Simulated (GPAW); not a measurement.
Records of electronic-structure calculations.

```xyz
12
Lattice="7.298 0.000 0.000 -3.649 6.320 0.000 0.000 0.000 3.899" Properties=species:S:1:pos:R:3 pbc="T T T" subject="WO3 (P6/mmm): G0W0 with GPAW, start to end" method="DFT, LDA, plane waves, PAW (and 1 further level or step)" program="GPAW 26.7.0" settings_of_one_run="cutoff 600 eV, GPAW PAW setups 1.2.1 data release, 3×3×4 k-mesh, nbands 1165" cost="4 runs, 18 min in all on 8 MPI ranks of Arm Neoverse V2, shared host (the runs of this entry)" notes="The cell and positions come from the Crystallography Open Database and are kept as given unless a step says otherwise. Limits: no spin-orbit coupling. Bands and cutoff are finite, so the gap is not at the basis limit. The miss can reach some tenths of an eV and take either sign; the mesh is an error of its own. The 3×3×4 mesh is coarse for this cell, which bears on the long-range parts of exchange and screening." lda_gap="0.48 eV, indirect" g0w0_gap_on_the_mesh="1.50 eV" gw_settings="3×3×4 mesh, 536 bands, screening to 120 eV, Godby-Needs plasmon pole" known_limits="not at the basis limit; no spin-orbit coupling; coarse k mesh"
W     3.649    0.000    0.000
W     1.824    3.160    0.000
W    -1.824    3.160    0.000
O     3.649    0.000    1.949
O     1.824    3.160    1.949
O    -1.824    3.160    1.949
O     0.000    2.680    0.000
O     4.977    1.340    0.000
O     1.328    4.980    0.000
O     3.649    3.640    0.000
O    -1.328    4.980    0.000
O     2.321    1.340    0.000
```

[Paths, hosts, dates, memory and timing lines, banners, echoed tables and standing remarks are left out of the program output.]

[Logs are printed without paths, hosts, clocks, repeated set-up lines and the standing remarks that a program may print on its own settings, such as how far it seeks lower states.]

[Runs of the session that timed out or met a known fault of the program may be left out.]

[Hosts, paths, dates, database ids (printed as entryN), source tags and the programs' standing remarks are cut or masked in the printed files.]
